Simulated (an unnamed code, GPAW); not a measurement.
# CdF2 (model structure) sheet: optical absorption, part 2 of 2

Aim: how much light one layer of CdF2 (model structure) absorbs, and at which energies. The cell was made here by substitution or stacking, whether or not such a phase is known. The cell is first relaxed with the unnamed code.

GPAW 26.7.0; DFT, PBE, plane-wave PAW (GPAW data sets), scalar-relativistic, RPA, optical limit.

So far: Starting point; Relaxation.

**3. Ground state**

The self-consistent density comes first; it also tells whether there is a gap, which decides the occupations and the need for a Drude term.

This step: DFT, PBE, plane-wave PAW (GPAW data sets), scalar-relativistic, ground state (GPAW 26.7.0).

The cell differs from the one that the last finished run ended in (c 28.210 → 18.874 Å).

File gs.py:

```python
from ase import Atoms
from ase.dft.bandgap import bandgap
from gpaw import GPAW, PW, FermiDirac

atoms = Atoms(['Cd', 'F', 'F'],
              cell=[[3.551811951982, 0.006852242210, 0.000000000000],
                    [1.769971760164, 3.079385500986, 0.000000000000],
                    [0.000000000000, 0.000000000000, 18.873966840000]],
              scaled_positions=[[0.667170910000, 0.665493020000, 0.500000000000],
                                [0.000504243333, 0.998826353333, 0.552697792000],
                                [0.333837576667, 0.332159686667, 0.447302208000]],
              pbc=[True, True, False])
atoms.calc = GPAW(mode=PW(450), xc='PBE', kpts={'size': (7, 7, 1), 'gamma': True},
                  occupations=FermiDirac(0.05), maxiter=150, txt='gs.txt')
print('energy (eV)', atoms.get_potential_energy())
print('Fermi level (eV)', atoms.calc.get_fermi_level())
print('valence electrons', atoms.calc.get_number_of_electrons())
print('gap (eV)', bandgap(atoms.calc, output=None)[0])
print('direct gap (eV)', bandgap(atoms.calc, direct=True, output=None)[0])
atoms.calc.write('gs.gpw')
```

Launch:

```bash
$ OMP_NUM_THREADS=1 python gs.py
```

Numbers of over 12 decimals in the logs are rounded to 6 here.

Log:

```text
__  _  _
 | _ |_)|_||  |
 |__||  | ||/\| - 26.7.0

Versions:
  Python: 3.12.14
  ASE:    3.29.0
  Numpy:  2.5.5
  Scipy:  1.18.1
  Libxc:  7.0.0

Input parameters:
  mode=PW(ecut=450.000000),
  kpts=MonkhorstPack(size=(7, 7, 1), gamma=True),
  maxiter=150,
  occupations=Occupations(name='fermi-dirac', width=0.05, fixmagmom=False),
  xc=XC(name='PBE')

Diagonalizing LCAO Hamiltonian
Converting LCAO to pw mode

         F
            Cd

       F

Atoms  # Å, Bohr magnetons
|   | symbol |        x |        y |         z |    initial magnetic moments |
| 0 |     Cd | 3.547569 | 2.053881 |  9.436983 | ( 0.0000,  0.0000,  0.0000) |
| 1 |      F | 1.769685 | 3.075775 | 10.431600 | ( 0.0000,  0.0000,  0.0000) |
| 2 |      F | 1.773642 | 1.025135 |  8.442367 | ( 0.0000,  0.0000,  0.0000) |

Unit cell  # Å
| periodic |        x |        y |         z |   lengths |    angles |
|      yes | 3.551812 | 0.006852 |  0.000000 |  3.551819 | 90.000000 |
|      yes | 1.769972 | 3.079386 |  0.000000 |  3.551819 | 90.000000 |
|       no | 0.000000 | 0.000000 | 18.873967 | 18.873967 | 60.000000 |

Number of symmetries: 1
Symmetry operations  # r_c * U_cc + t_c -> r_c
|   | kind |            matrix            |
| 0 |  E   |  1, 0, 0,  0, 1, 0,  0, 0, 1 |

BZ-sampling:
  Number of BZ points: 49
  Number of IBZ points: 25

  Monkhorst-Pack size: [7, 7, 1]
  Monkhorst-Pack shift: [0, 0, 0]

K-points  # in reciprocal-cell coordinates
|     |                                coordinates |     weight |
|   0 | (  0.00000000,   0.00000000,   0.00000000) | 0.02040816 |
|   1 | (  0.00000000,   0.14285714,   0.00000000) | 0.04081633 |
|   2 | (  0.00000000,   0.28571429,   0.00000000) | 0.04081633 |
|   3 | (  0.00000000,   0.42857143,   0.00000000) | 0.04081633 |
|   4 | (  0.14285714,  -0.42857143,   0.00000000) | 0.04081633 |
|   5 | (  0.14285714,  -0.28571429,   0.00000000) | 0.04081633 |
|   6 | (  0.14285714,  -0.14285714,   0.00000000) | 0.04081633 |
|   7 | (  0.14285714,   0.00000000,   0.00000000) | 0.04081633 |
|   8 | (  0.14285714,   0.14285714,   0.00000000) | 0.04081633 |
|   9 | (  0.14285714,   0.28571429,   0.00000000) | 0.04081633 |
| ... |                                            |            |
|  24 | (  0.42857143,   0.42857143,   0.00000000) | 0.04081633 |

Plane wave coefficients: 4496
Cutoff: 450.000000 eV

Spin-components: 1 (collinear spins)
Bands:           17
Projectors:      16
Spin-degeneracy: 2
Datatype:        complex128

Parallelization:
  kpt:    1
  domain: 1
  band:   1

Density:
  Valence electrons: 26.0
  Components: 1
  Grid points: [18 18 96]
  Charge: 0.0  # |e|

Potential:
  Grid points: [18 18 96]

species:
  Cd:
    name:    Cadmium
    id:
    Z:       48.0
    valence: 12
    core:    36
    charge:  0.0  # [|e|]
    compensation charges:
      type: gauss
      rc: 0.38  # [Å]
      lmax: 2
    cutoffs:
      filter: 2.12  # [Å]
      core: 2.62  # [Å]
    projectors
    | kind |    occ | energy [eV] | rcut [Å] |
    |   5s |  2.000 |      -5.655 |    1.191 |
    |   5p |  0.000 |      -1.186 |    1.228 |
    |   4d | 10.000 |     -11.739 |    1.164 |
    |    s |        |      21.556 |    1.191 |
    |    p |        |      26.026 |    1.228 |
    |    d |        |      15.473 |    1.164 |

    Using partial waves for Cd as LCAO basis

  F:
    name:    Fluorine
    id:
    Z:       9.0
    valence: 7
    core:    2
    charge:  0.0  # [|e|]
    compensation charges:
      type: gauss
      rc: 0.20  # [Å]
      lmax: 2
    cutoffs:
      filter: 1.14  # [Å]
      core: 0.74  # [Å]
    projectors
    | kind |    occ | energy [eV] | rcut [Å] |
    |   2s |  2.000 |     -29.898 |    0.635 |
    |   2p |  5.000 |     -11.110 |    0.635 |
    |    s |        |      -2.687 |    0.635 |
    |    p |        |      16.102 |    0.635 |
    |    d |        |       0.000 |    0.635 |

    Using partial waves for F as LCAO basis

Reference energy: -157601.279907  # eV

eigensolver:
  PPCG
  Converge bands: occupied
  niter=2

density mixing:
  MSR1-Mixer
  Pratt-step length: 0.05
  Maximum mixing coefficient: 0.75
  Old densities: 10
  SVD Regularization: 0.005
  Good broyden scale: 1.0
  Trust region scale: 1.0
  Backstep threshold: 4.0
  History deletion threshold: 6.0
  Fourier metric: weight=20.0, sigma=0.015

occupation numbers:
  Fermi-Dirac:
    width: 0.0500  # eV

poisson solver:
  ecut: 3600.000000  # eV

xc functional:
  name: PBE with 2 nearest neighbor stencil

convergence criteria:
- Maximum [total energy] change in last 3 cyles: 0.0005 eV / valence electron
- Maximum integral of absolute [dens]ity change: 0.0001 electrons / valence electron
- Maximum integral of absolute [eigenst]ate change: 4e-08 eV^2 / valence electron
maximum number of iterations: 150

SCF iterations
|iter     |      energy | eigst |  dens |
|iter:   1||  -11.740815 | -0.77 |       |
|iter:   2||  -11.308129 | -2.05 | -1.03 |
|iter:   3||  -10.081243 | -0.53 | -1.08 |
|iter:   4||  -10.059401 | -2.71 | -1.50 |
|iter:   5||  -10.054427 | -3.11 | -1.81 |
|iter:   6||  -10.054548c| -4.70 | -2.88 |
|iter:   7||  -10.054593c| -5.84 | -3.23 |
|iter:   8||  -10.054595c| -7.11 | -3.89 |
|iter:   9||  -10.054595c| -7.68c| -4.87c|

Converged in 9 steps
Energy contributions relative to reference atoms: (reference = -157601.279907)

Energy contributions:
  Kinetic:          28.160612
  Coulomb:         -24.897085
  Zero:              0.445502
  External:          0.000000
  Xc:              -13.763625
  Entropy:          -0.000000
  Spinorbit:         0.000000
  ----------------------------
  Free energy:     -10.054595
  Extrapolated:    -10.054595

dipole moment: (-3.052827, 10.457557, -0.000040)  # |e|*Ang

Fermi level: -5.251
Eigenvalues  # (at kpt = [0.000, 0.000, 0.000])
| band index |      eig [eV] | occ [0-2] |
|          0 |       -27.023 |     2.000 |
|        ... |               |           |
|          5 |       -11.166 |     2.000 |
|          6 |       -11.165 |     2.000 |
|          7 |        -8.327 |     2.000 |
|          8 |        -7.947 |     2.000 |
|          9 |        -7.946 |     2.000 |
|         10 |        -7.608 |     2.000 |
|         11 |        -6.761 |     2.000 |
|         12 |        -6.760 |     2.000 |
|         13 |        -2.944 |     0.000 |
|         14 |         0.443 |     0.000 |
|         15 |         1.719 |     0.000 |
|         16 |         2.331 |     0.000 |

Gap: 3.816 eV
Transition (v -> c):
  (s=0, k=0, n=12, [0.00, 0.00, 0.00]) -> (s=0, k=0, n=13, [0.00, 0.00, 0.00])
No difference between direct/indirect transitions
vacuum-level: 2.007  # V

--- standard output ---
energy (eV) -10.054595
Fermi level (eV) -5.251448
valence electrons 26.0
gap (eV) 3.815966
direct gap (eV) 3.815966
```

This step gave:

* energy: -10.05 eV
* Fermi energy: -5.251 eV
* gap on the k-mesh: 3.816 eV
* direct gap on the mesh: 3.816 eV
* electrons: 26

There is a gap, 3.82 eV on this mesh (points off the mesh can give less), so no carriers' term is needed.

**4. Coarser mesh, 10×10×1**

The spectrum is a sum over the zone, so the mesh is the first thing to converge.

This step: DFT, PBE, plane-wave PAW (GPAW data sets), scalar-relativistic, bands at fixed density (GPAW 26.7.0).

File nscf.py:

```python
from ase.dft.bandgap import bandgap
from gpaw import GPAW, FermiDirac

calc = GPAW('gs.gpw').fixed_density(kpts={'size': (10, 10, 1), 'gamma': True}, nbands=55, convergence={'bands': 49},
                                    occupations=FermiDirac(0.001), txt='nscf.txt')
print('gap (eV)', bandgap(calc, output=None)[0])
print('direct gap (eV)', bandgap(calc, direct=True, output=None)[0])
print('top band over the Fermi level (eV)', min(calc.get_eigenvalues(kpt=k)[48] for k in range(len(calc.get_ibz_k_points()))) - calc.get_fermi_level())
calc.write('full.gpw', mode='all')
```

Launch:

```bash
$ OMP_NUM_THREADS=1 python nscf.py
```

Log:

```text
Diagonalizing LCAO Hamiltonian
Converting LCAO to pw mode
convergence criteria:
- Maximum integral of absolute [eigenst]ate change: 4e-08 eV^2 / valence electron
maximum number of iterations: 150

SCF iterations
|iter     |      energy | eigst |  dens |
|iter:   1||             | +3.48 |       |
|iter:   2||             | +2.09 |       |
|iter:   3||             | +1.08 |       |
|iter:   4||             | -0.13 |       |
|iter:   5||             | -1.19 |       |
|iter:   6||             | -1.99 |       |
|iter:   7||             | -2.71 |       |
|iter:   8||             | -3.41 |       |
|iter:   9||             | -4.10 |       |
|iter:  10||             | -4.77 |       |
|iter:  11||             | -5.44 |       |
|iter:  12||             | -6.07 |       |
|iter:  13||             | -6.68 |       |
|iter:  14||             | -7.27 |       |
|iter:  15||             | -7.86c|       |
SCF steps: 15
  __  _  _
 | _ |_)|_||  |
 |__||  | ||/\| - 26.7.0

Versions:
  Python: 3.12.14
  ASE:    3.29.0
  Numpy:  2.5.5
  Scipy:  1.18.1
  Libxc:  7.0.0

Input parameters:
  mode=PW(ecut=450.000000),
  convergence={'bands': 49},
  gpts=array([18, 18, 96]),
  kpts=MonkhorstPack(size=(10, 10, 1), gamma=True),
  maxiter=150,
  nbands=55,
  occupations=Occupations(name='fermi-dirac', width=0.001, fixmagmom=False),
  parallel={},
  xc=XC(name='PBE')

--- standard output ---
gap (eV) 3.815966
direct gap (eV) 3.815966
top band over the Fermi level (eV) 21.969512310632
```

**5. Dielectric function on the coarser mesh, 10×10×1**

A change of the response mesh tests the sum over the zone.

This step: DFT, PBE, plane-wave PAW (GPAW data sets), scalar-relativistic, RPA, optical limit (GPAW 26.7.0).

File df.py:

```python
from gpaw.response.df import DielectricFunction

df = DielectricFunction('full.gpw', frequencies={'type': 'nonlinear', 'domega0': 0.03, 'omega2': 8},
                        ecut=80,
                        eta=0.05,
                        nbands=49,
                        truncation='2D',
                        txt='df.txt')
for direction in ['x']:
    df.get_polarizability(xc='RPA', direction=direction, filename=f'df_{direction}.csv')
```

Launch:

```bash
$ OMP_NUM_THREADS=1 python df.py
```

Log:

```text
Using integrator: PointIntegrator
NonLinearFrequencyDescriptor(from 0.000 to 46.201 eV, 455 points)
Nonperiodic BCs:  [False False  True]
Using integrator: PointIntegrator
NonLinearFrequencyDescriptor(from 0.000 to 46.201 eV, 455 points)
Nonperiodic BCs:  [False False  True]

Calculating chi0 body with:
    Ground state adapter containing:
    Number of spins: 1
    Number of kpoints: 100
    Number of irreducible kpoints: 52
    Number of completely occupied states: 13
    Number of partially occupied states: 13

    Linear response parametrization:
    q_c: [0.0, 0.0, 0.0]
    Number of frequency points: 455
    Planewave cutoff: 80.0
    Number of bands: 49
    Number of planewaves: 357
    Broadening (eta): 0.05

Integrating chi0 body.

Symmetries of q_c:
    Direct symmetries (Uq -> q): 1
    Indirect symmetries (TUq -> q): 1
In total 2 allowed symmetries.

52 groups of equivalent kpoints. 48.0% reduction.

Integral kind: spectral function

Calculating chi0 optical extensions with:
    Ground state adapter containing:
    Number of spins: 1
    Number of kpoints: 100
    Number of irreducible kpoints: 52
    Number of completely occupied states: 13
    Number of partially occupied states: 13

    Linear response parametrization:
    Number of frequency points: 455
    Planewave cutoff: 80.0
    Number of bands: 49
    Number of planewaves: 357
    Broadening (eta): 0.05
Integrating chi0 head and wings.

Symmetries of q_c:
    Direct symmetries (Uq -> q): 1
    Indirect symmetries (TUq -> q): 1
In total 2 allowed symmetries.

52 groups of equivalent kpoints. 48.0% reduction.

Integral kind: spectral function wings
```

This step gave:

| Quantity | Value |
| --- | --- |
| static polarisability along x | 0.4963 Å |

Some rows of df_x.csv (energy; Re and Im without local fields; Re and Im with them):

```text
0.000000, 0.512674, 0.000000, 0.496299, 0.000000
0.555532, 0.515119, 0.000444, 0.498632, 0.000423
1.143969, 0.523311, 0.000962, 0.506448, 0.000918
1.768324, 0.539381, 0.001645, 0.521770, 0.001567
2.431988, 0.567650, 0.002698, 0.548688, 0.002567
3.138794, 0.618578, 0.004787, 0.597082, 0.004544
3.893091, 0.738087, 0.015847, 0.710420, 0.015064
4.699832, 1.009369, 0.125883, 0.960968, 0.116910
5.564682, 0.587737, 0.358266, 0.571315, 0.349859
6.494155, 0.581238, 0.264300, 0.559371, 0.257262
7.495775, 0.072936, 0.643810, 0.067740, 0.652478
8.578281, 0.363349, 0.648109, 0.363652, 0.614769
9.751884, -0.597905, 0.532007, -0.682919, 0.601841
11.028587, 0.073506, 0.318451, 0.039357, 0.314237
12.422601, -0.001864, 0.447819, -0.014319, 0.424480
13.950874, 0.227480, 0.372909, 0.202207, 0.316362
15.633783, -0.229254, 0.406502, -0.203581, 0.387500
17.496047, -0.167601, 0.228765, -0.157139, 0.220111
19.567954, -0.150413, 0.224454, -0.119487, 0.248336
```

The absorbance of the free sheet, E ∥ x has structure finer than the step of the table below, so its rows give means over 1 eV, whole bins alone (the curve runs from 0 to 19.9 eV). Peaks (eV: height): 5.3: 4.60, 5.9: 4.62, 9.6: 7.86, 14.1: 4.50, 15.1: 7.33, 15.4: 5.22, 15.9: 4.85.

Sum at mesh points, not converged in k; values under the direct gap are tails of Lorentzian lines. The absorbance of the free sheet, E ∥ x by photon energy; means over each step:

| photon energy (eV) | absorbance of the free sheet, E ∥ x (%) |
| --- | --- |
| 1 | 5.6e-4 |
| 2 | 0.00250 |
| 3 | 0.00827 |
| 4 | 0.0933 |
| 5 | 1.43 |
| 6 | 1.97 |
| 7 | 2.30 |
| 8 | 2.35 |
| 9 | 4.37 |
| 10 | 3.57 |
| 11 | 2.37 |
| 12 | 3.52 |
| 13 | 3.42 |
| 14 | 3.31 |
| 15 | 5.13 |
| 16 | 3.94 |
| 17 | 2.83 |
| 18 | 2.81 |
| 19 | 2.68 |

The Im polarisability per area, E ∥ x has structure finer than the step of the table below, so its rows give means over 1 eV, whole bins alone (the curve runs from 0 to 19.9 eV). Peaks (eV: height): 5.3: 1.43, 5.9: 1.29, 6.2: 0.897, 7.4: 0.951, 9.3: 1.36, 9.6: 1.40, 15.1: 0.826.

Sum at mesh points, not converged in k; values under the direct gap are tails of Lorentzian lines. The Im polarisability per area, E ∥ x by photon energy; means over each step:

| photon energy (eV) | Im polarisability per area, E ∥ x (Å) |
| --- | --- |
| 1 | 8.0e-4 |
| 2 | 0.00190 |
| 3 | 0.00422 |
| 4 | 0.0354 |
| 5 | 0.447 |
| 6 | 0.533 |
| 7 | 0.527 |
| 8 | 0.472 |
| 9 | 0.796 |
| 10 | 0.595 |
| 11 | 0.346 |
| 12 | 0.478 |
| 13 | 0.428 |
| 14 | 0.384 |
| 15 | 0.568 |
| 16 | 0.404 |
| 17 | 0.270 |
| 18 | 0.252 |
| 19 | 0.227 |

**6. Summary of results**

- static polarisability along x: 0.496 Å

In words: At this level (PBE, RPA) the CdF2 sheet has a static in-plane polarisability of 0.50 Å and absorbs 0.0 % of green light at normal incidence. On the mesh the gap is 3.82 eV and the least direct gap 3.82 eV. Excitons and phonon-assisted transitions are missing; PBE gaps are as a rule too small, which pulls the onset down and the polarisability up. GPAW gives the polarisability directly, with the Coulomb interaction cut off across the sheet. The mesh misses the corner K of the hexagonal zone, so gaps read from it can be too wide where band edges lie there. In this version of GPAW the matrix elements of the optical limit are incomplete, which can lower ε − 1 by up to a tenth where first-row anions or d states rule, and shift it by more in d metals. The sum runs over mesh points 0.20 Å⁻¹ apart with no interpolation, so peaks are partly noise of the mesh and static values carry its error. Besides steps told in other documents, this task had 1 step that ran out of time; those not told in a step above aren't shown.

[Machine, clock and banner lines and Python warnings are left out of the logs.]

[Logs are printed without paths, hosts, clocks, repeated set-up lines and the standing remarks that a program may print on its own settings, such as how far it seeks lower states.]

[Hosts, paths, dates, database ids (printed as entryN), source tags and the programs' standing remarks are cut or masked in the printed files.]
